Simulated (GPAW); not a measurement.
# GaAs: second-harmonic generation and kin

Wanted: χ(2) of GaAs below and across the gap.

Method: DFT, RPBE, plane-wave PAW (GPAW data sets), scalar-relativistic, independent-particle second-harmonic generation, in GPAW 26.7.0.

## Step 1: Set-up

Symmetry: F-43m, No. 216, cubic system. Conventional cell: a = 5.654 Å, b = 5.654 Å, c = 5.654 Å, α = 90.00°, β = 90.00°, γ = 90.00°. As has 4 Ga at 2.45 Å nearest. Nearest to Ga lie 4 As at 2.45 Å. Farther neighbours are not listed.

Structure file:

```cif
data_structure
_symmetry_space_group_name_H-M 'F-43m'
_symmetry_Int_Tables_number 216
_cell_length_a 5.6537
_cell_length_b 5.6537
_cell_length_c 5.6537
_cell_angle_alpha 90.000
_cell_angle_beta 90.000
_cell_angle_gamma 90.000
_cell_volume 180.72
loop_
_atom_site_label
_atom_site_type_symbol
_atom_site_symmetry_multiplicity
_atom_site_Wyckoff_symbol
_atom_site_fract_x
_atom_site_fract_y
_atom_site_fract_z
_atom_site_occupancy
As1 As 4 c 0.25000 0.25000 0.25000 1
Ga1 Ga 4 a 0.00000 0.00000 0.00000 1
```

## Step 2: Ground state

First the ground state: is it a metal or has it a gap?

This step: DFT, RPBE, plane-wave PAW (GPAW data sets), scalar-relativistic, ground state (GPAW 26.7.0).

gs.py

```python
from ase import Atoms
from ase.dft.bandgap import bandgap
from gpaw import GPAW, PW, FermiDirac

atoms = Atoms(['As', 'Ga'],
              cell=[[0.00000000, 2.82685000, 2.82685000],
                    [2.82685000, 0.00000000, 2.82685000],
                    [2.82685000, 2.82685000, 0.00000000]],
              scaled_positions=[[0.75000000, 0.75000000, 0.75000000],
                                [0.00000000, 0.00000000, 0.00000000]],
              pbc=[True, True, True])
atoms.calc = GPAW(mode=PW(500), xc='RPBE', kpts={'size': (7, 7, 7), 'gamma': True},
                  occupations=FermiDirac(0.05), maxiter=150, txt='gs.txt')
print('energy (eV)', atoms.get_potential_energy())
print('Fermi level (eV)', atoms.calc.get_fermi_level())
print('valence electrons', atoms.calc.get_number_of_electrons())
print('gap (eV)', bandgap(atoms.calc, output=None)[0])
print('direct gap (eV)', bandgap(atoms.calc, direct=True, output=None)[0])
atoms.calc.write('gs.gpw')
```

Command:

```sh
> OMP_NUM_THREADS=1 python gs.py
```

Numbers of over 12 decimals in the logs are rounded to 6 here.

Output:

```text
__  _  _
 | _ |_)|_||  |
 |__||  | ||/\| - 26.7.0

Versions:
  Python: 3.12.14
  ASE:    3.29.0
  Numpy:  2.5.5
  Scipy:  1.18.1
  Libxc:  7.0.0

Input parameters:
  mode=PW(ecut=500.0),
  kpts=MonkhorstPack(size=(7, 7, 7), gamma=True),
  maxiter=150,
  occupations=Occupations(name='fermi-dirac', width=0.05, fixmagmom=False),
  xc=XC(name='RPBE')

Diagonalizing LCAO Hamiltonian
Converting LCAO to pw mode

[...]
|          1 |         5.031 |     1.999 |
|          2 |         5.031 |     1.999 |
[...]
|          6 |         8.829 |     0.000 |
|          7 |         8.829 |     0.000 |

Gap: 0.709 eV
Transition (v -> c):
  (s=0, k=0, n=3, [0.00, 0.00, 0.00]) -> (s=0, k=0, n=4, [0.00, 0.00, 0.00])
No difference between direct/indirect transitions

--- standard output ---
energy (eV) -7.514760
Fermi level (eV) 5.413318
valence electrons 8.0
gap (eV) 0.708604
direct gap (eV) 0.708604
[key lines of the parts left out:]
Converged in 8 steps
Free energy:      -7.514764
dipole moment: (-10.915451, -10.915451, -10.915451)  # |e|*Ang
```

The job ended after 5.5 s (1 thread of Arm Neoverse V1, shared host; peak memory 0.13 GiB).

Numbers from this step:

- energy: -7.515 eV
- Fermi energy: 5.413 eV
- gap on the k-mesh: 0.7086 eV
- direct gap on the mesh: 0.7086 eV
- electrons: 8

There is a gap, 0.71 eV on this mesh (points off the mesh can give less).

## Step 3: Momentum matrix elements

Second-order sums need momentum matrix elements between all pairs of bands on a mesh that isn't folded by the point group.

This step: DFT, RPBE, plane-wave PAW (GPAW data sets), scalar-relativistic, bands at fixed density, momentum matrix elements (GPAW 26.7.0).

nlo.py

```python
from ase.dft.bandgap import bandgap
from gpaw import GPAW, FermiDirac
from gpaw.nlopt.matrixel import make_nlodata

calc = GPAW('gs.gpw').fixed_density(kpts={'size': (16, 16, 16), 'gamma': True}, nbands=20, convergence={'bands': 14},
                                    occupations=FermiDirac(0.001), symmetry={'point_group': False, 'time_reversal': True}, txt='nlo.txt')
print('gap (eV)', bandgap(calc, output=None)[0])
print('direct gap (eV)', bandgap(calc, direct=True, output=None)[0])
print('top band over the Fermi level (eV)', min(calc.get_eigenvalues(kpt=k)[13] for k in range(len(calc.get_ibz_k_points()))) - calc.get_fermi_level())
calc.write('nlo.gpw', mode='all')
make_nlodata('nlo.gpw', ni=0, nf=14).write('mml.npz')
```

Command:

```sh
> OMP_NUM_THREADS=1 python nlo.py
```

Output:

```text
Diagonalizing LCAO Hamiltonian
Converting LCAO to pw mode
convergence criteria:
- Maximum integral of absolute [eigenst]ate change: 4e-08 eV^2 / valence electron
maximum number of iterations: 150

SCF iterations
|iter     |      energy | eigst |  dens |
|iter:   1||             | +2.39 |       |
|iter:   2||             | +0.92 |       |
|iter:   3||             | -1.48 |       |
|iter:   4||             | -3.28 |       |
|iter:   5||             | -5.16 |       |
|iter:   6||             | -6.64 |       |
|iter:   7||             | -7.76c|       |
SCF steps: 7
  __  _  _
[...]
Versions:
  Python: 3.12.14
  ASE:    3.29.0
  Numpy:  2.5.5
  Scipy:  1.18.1
  Libxc:  7.0.0

Input parameters:
  mode=PW(ecut=500.0),
  convergence={'bands': 14},
  gpts=array([21, 21, 21]),
  kpts=MonkhorstPack(size=(16, 16, 16), gamma=True),
  maxiter=150,
  nbands=20,
  occupations=Occupations(name='fermi-dirac', width=0.001, fixmagmom=False),
  parallel={},
  symmetry=Symmetry(point_group=False),
  xc=XC(name='RPBE')

--- standard output ---
gap (eV) 0.708604
direct gap (eV) 0.708604
top band over the Fermi level (eV) 11.292825
At least 0.04 GB of memory is required on master.
Calculating momentum matrix elements for spin channel 0.
22.684845s |----------------------------------------| Time: 10.817s
```

Run time: 11 min. Hardware: 1 thread; peak memory 1.6 GiB.

## Step 4: Second-harmonic generation

χ(2) couples two photons to one and vanishes in a crystal with a centre of inversion.

This step: DFT, RPBE, plane-wave PAW (GPAW data sets), scalar-relativistic, independent-particle second-harmonic generation (GPAW 26.7.0).

shg.py

```python
import numpy as np
from gpaw.mpi import world
from gpaw.nlopt.basic import NLOData
from gpaw.nlopt.shg import get_shg

nlodata = NLOData.load('mml.npz', comm=world)
w = np.linspace(0.05, 6, 121)
for pol in ['xyz']:
    x = get_shg(nlodata, freqs=w, eta=0.1, pol=pol, eshift=0, gauge='lg', out_name=f'shg_{pol}.npy')
    np.savetxt(f'shg_{pol}.txt', np.c_[w, x[1].real * 1e12, x[1].imag * 1e12], fmt='%.5g', header='eV, Re and Im chi(2) in pm/V')
```

Command:

```sh
> OMP_NUM_THREADS=1 python shg.py
```

Output:

```text

--- standard output ---
Calculating SHG spectrum (in 1 cores).
Calculation in the lg gauge for element xyz.
At least 110.47 MB of memory is required.
62.581953s |----------------------------------------| Time: 31.236s
```

It took 32 s on 1 thread; peak memory 0.11 GiB.

This step gave:

- largest chi(2) component at low energy: 412.2 pm/V
- largest chi(2) at a resonance: 631.8 pm/V

Sum at mesh points, not converged in k. Table of |χ(2)(−2ω;ω,ω)|, xyz by pump photon energy:

pump photon energy (eV), |χ(2)(−2ω;ω,ω)|, xyz (pm/V) and a bar:
```
      0.2        467 #######################
      0.4        367 ##################
      0.6        323 ################
      0.8        388 ###################
      1.0        473 ########################
      1.2        595 ##############################
      1.4        500 #########################
      1.6        596 ##############################
      1.8        362 ##################
      2.0        515 ##########################
      2.2        257 #############
      2.4        217 ###########
      2.6        404 ####################
      2.8        256 #############
      3.0        221 ###########
      3.2         43 ##
      3.4        118 #####
      3.6        102 #####
      3.8        117 #####
      4.0        133 ######
      4.2        253 ############
      4.4        148 #######
      4.6        152 #######
      4.8         71 ###
      5.0         13 
      5.2         11 
      5.4         46 ##
      5.6         45 ##
      5.8         25 #
      6.0         25 #
```

## Step 5: Scissors in SHG of 1 eV

The gap is opened by hand; the transitions move up and the static response falls.

shg.py

```python
import numpy as np
from gpaw.mpi import world
from gpaw.nlopt.basic import NLOData
from gpaw.nlopt.shg import get_shg

nlodata = NLOData.load('mml.npz', comm=world)
w = np.linspace(0.05, 6, 121)
for pol in ['xyz']:
    x = get_shg(nlodata, freqs=w, eta=0.1, pol=pol, eshift=1, gauge='lg', out_name=f'shg_{pol}.npy')
    np.savetxt(f'shg_{pol}.txt', np.c_[w, x[1].real * 1e12, x[1].imag * 1e12], fmt='%.5g', header='eV, Re and Im chi(2) in pm/V')
```

Command:

```sh
> OMP_NUM_THREADS=1 python shg.py
```

Output:

```text

--- standard output ---
Calculating SHG spectrum (in 1 cores).
Calculation in the lg gauge for element xyz.
At least 110.47 MB of memory is required.
62.494869s |----------------------------------------| Time: 31.277s
```

Elapsed: 32 s, on 1 thread; peak memory 0.11 GiB.

Numbers from this step:

```
largest chi(2) component at low energy : 153.6 pm/V
largest chi(2) at a resonance          : 478.3 pm/V
```

|χ(2)(−2ω;ω,ω)|, xyz against pump photon energy:

pump photon energy (eV), |χ(2)(−2ω;ω,ω)|, xyz (pm/V) and a bar:
```
      0.2        158 ##########
      0.4        172 ###########
      0.6        207 #############
      0.8        273 #################
      1.0        209 #############
      1.2        287 ##################
      1.4        300 ###################
      1.6        394 #########################
      1.8        383 #########################
      2.0        464 ##############################
      2.2        457 #############################
      2.4        183 ###########
      2.6        434 ############################
      2.8        347 ######################
      3.0        358 #######################
      3.2        367 ########################
      3.4        180 ###########
      3.6        179 ###########
      3.8         82 #####
      4.0         64 ####
      4.2         76 ####
      4.4         85 #####
      4.6        100 ######
      4.8        190 ############
      5.0        215 ##############
      5.2        145 #########
      5.4         54 ###
      5.6         58 ###
      5.8         57 ###
      6.0          9
```

The low-energy χ(2) xyz goes from 412 to 154 pm/V, at about the same cost with the bands' step included (this step alone took 32 s, against 32 s).

## Step 6: Summary of results

| Property | Result |
| --- | --- |
| largest chi(2) component at low energy (second-harmonic generation, xyz) | 412 pm/V |
| largest chi(2) component at low energy (scissors in SHG of 1 eV, xyz) | 154 pm/V |

χ(2) at low energy, read on the largest component that both runs hold, moves in “scissors in SHG of 1 eV” (-63 %). The largest component at low energy is 412 pm/V; the highest resonance of the components run reaches 632 pm/V on the program's fine grid, a height that hangs on mesh and broadening. Heights and fine structure depend on the k-mesh and the broadening typed. These are independent-particle sums without local fields or excitons; the scissors shift is typed, and χ(2) falls as the gap grows. Besides steps told in other documents, this task had 1 run with a known fault of program or setting; those not told in a step above aren't shown.

[Machine, clock and banner lines and Python warnings are left out of the logs.]

[Logs are printed without paths, hosts, clocks, repeated set-up lines and the standing remarks that a program may print on its own settings, such as how far it seeks lower states.]

[Hosts, paths, dates, database ids (printed as entryN), source tags and the programs' standing remarks are cut or masked in the printed files.]
